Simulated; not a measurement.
# RbScS2: optical spectrum from first principles, part 2 of 2

What colour and refractive index does RbScS2 have at this level of theory?

DFT, PBE, plane-wave PAW, default files, scalar-relativistic, independent-particle optical response without local fields.

So far, electronic dielectric constant ε∞, mean over x, y and z (by symmetry where fewer were run): step 3 (spectrum) 6.38.

**4. Static response with local fields**

A static field by perturbation theory: the induced potential is included, and the Born charges come with it.

This step: DFT, PBE, plane-wave PAW, default files, scalar-relativistic, static field response by perturbation theory with local fields.

Contents of input.yaml:

```yaml
crystal:
  lattice:
    - [1.91495, 1.105596898, 7.552]
    - [-1.91495, 1.105596898, 7.552]
    - [0.0, -2.211193796, 7.552]
  atoms:
    - { symbol: Rb, position: [0.0, 0.0, 0.0] }
    - { symbol: Sc, position: [0.5, 0.5, 0.5] }
    - { symbol: S, position: [0.77189, 0.77189, 0.77189] }
    - { symbol: S, position: [0.22811, 0.22811, 0.22811] }
kpoints:
  mp_grid: { grid: [7, 7, 7] }
scf:
  occupations: { method: fixed }
hamiltonian:
  xc: pbe
  pseudopotentials: { kind: paw }
dielectric: {}
```

Started as:

```bash
> dft run input.yaml --threads 4 --pin off --max-ram 8192MiB --backend cpu --events-out ev --progress --plain --runs-dir out
```

Numbers of over 12 decimals in the logs are rounded to 6 here.

Log:

```text
[...]
Crystal: 4 atoms, lattice volume = 95.933 Å³
Basis set: ecut = 420 eV, 1885 PW (Γ), exchange–correlation on 108×108×108 points (8 copies of the dense FFT grid, shifted against one another)
Bands: 20, of which v1, the nominal top of the filled ones, is band 16 counted from 1 (15 counted from 0)
Symmetry: 12 space group operations
k-points: 100 of 343 (irreducible under 2 space group operations, time reversal used)
[...]
SCF iter   1: F=—  HF=-7214.183955 eV  |F-HF|=—  |Δ(HF+E_count)|=         —  Δρ=7.59e-4  dr2=8.98e-4  ethr=1.77e-3  ⟨swp⟩=4.9  Hψ=9137  notcnv=0  defer=137
[...]
SCF iter   8: F=-7214.183721 eV  HF=-7214.183721 eV  |F-HF|=3.64e-12  |Δ(HF+E_count)|=  2.81e-10  Δρ=9.22e-8  dr2=9.45e-12  ethr=1.00e-12  ⟨swp⟩=5.3  Hψ=8067  notcnv=0
SCF 1 converged in 8 iterations: F = -7214.183721 eV  dr2 = 9.45e-12
[...]
DFPT response loops at Γ: preconditioner auto → Resta (q_TF=auto, 2.272 Å⁻¹)  ε∞=5.8 (no band partly filled); β = 1.00, the filter's whole step (`scf.mixing.beta` (0.50) is not read by the response loops at its default; to damp them type it under 1.00, their step now; it binds the ground state too); Broyden in place of MSR1
── the response to a field inside a basis, on 10×10×10 k-points: an SCF that follows is theirs, and a resumed run solves both again ──
Bands: 17, of which v1, the nominal top of the filled ones, is band 16 counted from 1 (15 counted from 0)
k-points: 110 of 1000
[...]
Eigensolver: Dense (110 Hₖ)
SCF iter   1: F=—  HF=-7214.179107 eV  |F-HF|=—  |Δ(HF+E_count)|=         —  Δρ=7.96e-5  dr2=2.39e-6  ethr=1.00e-1
[...]
SCF iter   3: F=-7214.179109 eV  HF=-7214.179109 eV  |F-HF|=1.69e-8  |Δ(HF+E_count)|=   6.68e-7  Δρ=1.09e-5  dr2=7.16e-8  ethr=1.34e-9
SCF 1 converged in 3 iterations: F = -7214.179109 eV  dr2 = 7.16e-8
[...]
SCF converged after 8 iterations
Free energy (F): -7214.183721 eV
[...]
Internal energy: -7214.183721 eV  (E = F + TS)
E sigma→0 (E₀):  -7214.183721 eV
Fermi energy:    6.461897 eV
[...]
--- Band table (eV; the first three rows and the last of 100) ---
  k-point 0: bands = [... 12 lower, 4.7173, 6.1170, 6.4619, 6.4619, 8.9445, 8.9445, 9.0390, 10.0625]
  k-point 1: bands = [... 12 lower, 4.7666, 5.5566, 6.1254, 6.1597, 8.9041, 9.2695, 9.3600, 10.3850]
  k-point 2: bands = [... 12 lower, 4.4846, 4.8720, 5.6675, 5.8343, 8.6893, 9.6912, 9.8487, 10.3867]
  k-point 99: bands = [... 12 lower, 4.7857, 5.6546, 5.7685, 6.1216, 8.8538, 9.2672, 9.6611, 10.2765]
--- Dielectric response (ions clamped): 3 representative field directions + reference, inside a basis on a mesh of 1000 k-points (Σ response iterations 15) ---
  ε∞ (high-frequency dielectric tensor):
        6.207819     0.000000     0.000000
        0.000000     6.207819    -0.000000
        0.000000    -0.000000     4.578188
  Born effective charges Z* (e; rows j = field, columns β = displacement):
    site 0:
         1.02525    0.00000    0.00000
         0.00000    1.02525    0.00000
        -0.00000    0.00000    2.04905
    site 1:
         4.46943    0.00000    0.00000
        -0.00000    4.46943   -0.00000
        -0.00000   -0.00000    1.58897
    site 2:
        -2.74734    0.00000   -0.00000
        -0.00000   -2.74734   -0.00000
         0.00000   -0.00000   -1.81901
    site 3:
        -2.74734    0.00000    0.00000
        -0.00000   -2.74734   -0.00000
         0.00000   -0.00000   -1.81901
  Z* charge neutrality: 1.271e-3 e pre-enforcement
  solved inside a basis spanned on kpoints, on 10×10×10 k-points, its susceptibility summed on 12×12×12: ε∞ is read to err by 2.2e-2, Z* by 2.5e-2 e (field_mesh: kpoints solves on kpoints); Z* is corrected for what the basis lacks
```

The job ended after 73 s (4 threads of Arm Neoverse V1, shared host; peak memory 1.3 GiB).

Numbers from this step:

| Property | Result |
| --- | --- |
| electronic dielectric constant ε∞, mean over x, y and z (by symmetry where fewer were run) | 5.665 |

ε∞ with local fields:

```
6.21 0.00 0.00
0.00 6.21 0.00
0.00 0.00 4.58
```

Diagonal elements. Born, by row:

```tsv
atom	Z*xx (e)	Z*yy (e)	Z*zz (e)
Rb1	1.025	1.025	2.049
Sc2	4.469	4.469	1.589
S3	-2.747	-2.747	-1.819
S4	-2.747	-2.747	-1.819
```

Mean Born charges are Rb +1.37, Sc +3.51 and S -2.44, against formal valences of +1, +3 and -2. They are far from isotropic: Sc has +4.47, +4.47 and +1.59 along x, y and z.

**5. Results**

| Item | Value |
| --- | --- |
| gap on the path | 1.73 eV |
| least direct gap on the path | 2.48 eV |
| electronic dielectric constant ε∞, mean over x, y and z (by symmetry where fewer were run) (independent particles) | 6.38 |
| absorption onset, first axis (α over 10⁴ cm⁻¹, or the direct gap if that lies higher) | 2.48 eV |
| main peak of Im epsilon, first axis | 2.94 eV |
| photocurrent from vertical transitions in a film 500 nm thick on a perfect mirror (two passes), AM1.5G, no front reflection, all carriers collected | 6.41 mA/cm² |
| electronic dielectric constant ε∞, mean over x, y and z (by symmetry where fewer were run) (static response with local fields) | 5.66 |

In words: At this level (PBE, independent particles) RbScS2 has a mean ε∞ = 6.38 (5.66 with local fields) and n = 2.62 at 1550 nm (E ∥ x); absorption sets in near 2.5 eV, and Im ε peaks at 2.9 eV (E ∥ x). The gap is indirect (1.73 eV), so absorption without phonons can begin only at the direct gap of 2.48 eV. Lines 0.15 eV wide carry a tail of absorption under the direct gap, past the threshold already at 2.36 eV. Absorption passes 10⁴ cm⁻¹ from the direct gap on, 2.48 eV, inside the visible range. Distinct maxima of Im ε, read by a parabola through the highest points, lie at 2.94 eV (11), 4.64 eV (8.4), 6.02 eV (6.3) and 7.52 eV (5.2) for E ∥ x or y. The f-sum over the summed bands holds 25.6 of the cell's 32 electrons outside the frozen cores, 12 of which lie in bands more than 12 eV below the Fermi level, whose transitions come at higher energies. Up to 20 eV the strength has a mean oscillator energy of 6.9 eV, well above the main peak, so higher transitions carry much of it. A film 1 µm thick would pass 46 % of daylight and look yellow in transmission (x = 0.494, y = 0.496). A larger true gap would move the edge to shorter wavelengths and change the colour. At 1064 nm the birefringence n(z) − n(x) is -0.210: the crystal is uniaxial negative at this level. In the base spectrum excitons and phonon-assisted transitions are missing, and so are local fields; PBE gaps are as a rule too small, which pulls the onset down and ε∞ up. In the base run ε includes the program's bounded estimate of what the bands above those summed add. Besides steps told in other documents, this task had 1 step that ran out of time; those not told in a step above aren't shown.

[Logs are printed without paths, hosts, clocks, repeated set-up lines and the standing remarks that a program may print on its own settings, such as how far it seeks lower states.]

[Hosts, paths, dates, database ids (printed as entryN), source tags and the programs' standing remarks are cut or masked in the printed files.]
